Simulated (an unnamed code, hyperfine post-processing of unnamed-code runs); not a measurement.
# LiMnVO4: working out a paramagnetic 7Li shift

A spin-polarised calculation (DFT, PBEsol+U, plane-wave PAW, default files (PAW set soft_2), collinear spin, scalar-relativistic; the unnamed code) with all Mn moments parallel (S = 2.5 each) puts a spin density ρ↑ − ρ↓ of -0.005519 e/Å³, counted along the moments, at one Li nucleus (4 Mn through links of 85 to 89° (8)). Take g = 2, spin-only moments and Θ = 0 K (a pure Curie law); γ/2π of 7Li is 16.5483 MHz/T.

**Task.** Find the contact field, the hyperfine constant and the contact shift at 320 K and 290 K, supposing that the crystal is a paramagnet with these local moments at both.

1. A spin density ρ_s carries a moment density μB ρ_s, and the contact field is B_c = (2μ₀/3) μB ρ_s. For 1 e/Å³ that is 7.769 T, so B_c = -0.04288 T.

2. With H = A S·I summed over the ions, A = γB_c/(2πS) = 16.5483 × −0.04288 / 2.5 = -0.284 MHz.

3. In a field B0 the paramagnet reaches only a fraction of saturation, M/M_sat = g μB (S + 1) B0 / [3 k_B (T − Θ)]. At 320 K this is 4.8979e-03 per tesla, or 2.30 % at 4.7 T.

4. The shift is that fraction of B_c over B0, so B0 drops out: δ = -0.04288 × 4.8979e-03 × 10⁶ = -210 ppm at 320 K.

5. At 290 K it scales by (320 − Θ)/(290 − Θ) = 1.103, to -232 ppm.

6. The sign says that the spin at the nucleus is opposite to the Mn moments, as where spin polarisation outweighs delocalisation. Over this level and the 2 others of the session's ladder with the same moment and an open gap (any hybrids aside), the field runs from -0.0773 to -0.0429 T. Spin flips in this cell gave a rough Θ of -118 K, not relied on, which would scale the first shift by 0.73. Orbital and pseudocontact parts are not included.

The run (unnamed code, SCF and fields at the nuclei, PBEsol+U, spin-polarised, LiMnVO4, 14 atoms, k-mesh 5×5×5, cutoff 420 eV) took 18 s on 4 threads of Arm Neoverse V1, shared host.

[Hosts, paths, dates, database ids (printed as entryN), source tags and the programs' standing remarks are cut or masked in the printed files.]
